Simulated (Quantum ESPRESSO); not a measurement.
# The (001) face of hcp Sc (6-atom slab): surface electronic structure, part 5 of 6

How far below the vacuum do the levels of the (001) face of hcp Sc (6-atom slab) lie, and where along the normal do they sit?

Quantum ESPRESSO 7.5; DFT, PBEsol, plane waves, ultrasoft GBRV pseudopotentials, scalar-relativistic.

So far, work function, upper face (eV): step 5 (planar potential and vacuum level) 3.52.

## Step 6: Bands by layer (continued)

Peaks of A(k,E) at the labelled points: for each region the eleven nearest the zero at most, each over 6 % of that point's highest, and the highest may be left out; weight and spread sum the levels within three half widths or 0.3 eV, so near peaks share levels. Peaks of the spectral function, the first 40 of 42 rows:

```
point  weight on  E (eV)  A (1/eV)  weight near the peak  rms spread of levels (eV)
    K      total   -0.48     13.72                     9                      0.112
    K      total   -0.02     6.946                     8                      0.333
    K      total     0.5     8.747                     6                      0.156
    K      total    0.72     8.046                     8                      0.223
    K        top   -0.66     1.955                 1.049                      0.093
    K        top       0     1.033                 0.947                      0.328
    K        top    0.52     2.976                 2.243                      0.188
    K     middle   -0.44     3.043                 2.165                      0.212
    K     middle   -0.04     1.328                 1.698                       0.26
    K     middle    0.34     0.693                 0.802                      0.331
    K     middle    0.94     1.271                 0.717                      0.101
    Γ      total      -5     2.482                     2                      0.197
    Γ      total   -4.62     2.568                     2                      0.197
    Γ      total      -4     2.418                     1                          0
    Γ      total   -3.22      2.36                     1                          0
    Γ      total   -2.36     2.415                     1                          0
    Γ      total   -1.82     2.396                     1                          0
    Γ      total    0.06     4.693                     2                      0.003
    Γ      total    0.66     3.679                     2                      0.136
    Γ        top    -4.6     0.482                 0.264                      0.171
    Γ        top      -4     0.619                 0.266                          0
    Γ        top   -3.22     0.547                 0.235                          0
    Γ        top   -2.38     0.413                 0.172                          0
    Γ        top    0.06     2.018                 0.922                      0.003
    Γ     middle      -5      0.62                   0.3                      0.093
    Γ     middle      -4     0.545                 0.243                          0
    Γ     middle   -3.22     0.222                 0.085                          0
    Γ     middle   -2.36     0.365                 0.147                          0
    Γ     middle   -1.82     0.524                 0.229                          0
    Γ     middle    0.64     0.972                 0.546                      0.128
    Γ     middle     0.9     0.792                 0.859                      0.283
    M      total   -1.34     7.013                     6                      0.182
    M      total    -0.3     6.201                     5                      0.185
    M      total    -0.1     6.241                     4                      0.127
    M      total    0.52      5.09                     2                      0.006
    M        top   -1.32     1.474                 0.947                       0.13
    M        top   -0.36     0.899                 0.591                      0.174
    M        top    0.52     2.026                 0.908                      0.006
    M     middle    -1.6     1.241                 0.688                      0.132
    M     middle   -1.14      0.97                 0.651                      0.197
```

States with weight above 0.08 nearest the zero at K of the zone, within the window kept, -5.0 to 1.1 eV (levels that the program groups as degenerate share a row):

```
E (eV)  weight, total  weight, top  weight, middle
 -0.67           1.00         0.23            0.06
 -0.65           1.00         0.26            0.00
 -0.53           1.00         0.03            0.19
 -0.45           2.00         0.21            0.38
 -0.44           1.00         0.01            0.08
 -0.41           1.00         0.01            0.68
 -0.02           2.00         0.26            0.41
  0.36           2.00         0.46            0.15
  0.52           1.00         0.47            0.00
  0.52           1.00         0.48            0.00
```

States with weight above 0.08 nearest the zero at Γ of the zone, within the window kept, -5.0 to 1.1 eV (levels that the program groups as degenerate share a row):

```
E (eV)  weight, total  weight, top  weight, middle
 -5.00           1.00         0.07            0.28
 -4.61           1.00         0.20            0.02
 -4.00           1.00         0.27            0.24
 -3.22           1.00         0.23            0.09
 -2.37           1.00         0.17            0.15
 -1.82           1.00         0.07            0.23
  0.05           1.00         0.46            0.00
  0.05           1.00         0.47            0.00
  0.63           1.00         0.03            0.37
  0.91           1.00         0.11            0.18
```

States with weight above 0.08 nearest the zero at M of the zone, within the window kept, -5.0 to 1.1 eV (levels that the program groups as degenerate share a row):

```
E (eV)  weight, total  weight, top  weight, middle
 -1.33           1.00         0.31            0.05
 -1.23           1.00         0.25            0.07
 -1.11           1.00         0.06            0.30
 -0.56           1.00         0.17            0.31
 -0.36           1.00         0.25            0.03
 -0.27           1.00         0.03            0.11
 -0.07           1.00         0.10            0.43
 -0.06           1.00         0.03            0.13
  0.52           1.00         0.45            0.01
  0.53           1.00         0.45            0.01
```

Wall times in the study that this comes from, which may hold more runs than are used here (Quantum ESPRESSO's pw.x, PBEsol, Sc, 6 atoms, cutoff 544.2 eV), all on 4 MPI ranks of Intel Xeon Platinum 8375C at 2.90GHz (Ice Lake), shared host:

| run | k-mesh | wall time |
| --- | --- | --- |
| SCF | 12×12×1 | 57 s |
| bands at fixed density | – | 59 s |

Each time is that of one step. Some steps read the files of earlier runs, which need not all be listed here.

(Continued in part 6 of 6.)

[Logs are printed without paths, hosts, clocks, repeated set-up lines and the standing remarks that a program may print on its own settings, such as how far it seeks lower states.]

[Hosts, paths, dates, database ids (printed as entryN), source tags and the programs' standing remarks are cut or masked in the printed files.]

[Maps of the electrostatic potential energy from the unnamed code leave out the sawtooth potential of an applied field or a dipole correction, so their vacuum need not be flat; work functions include it.]
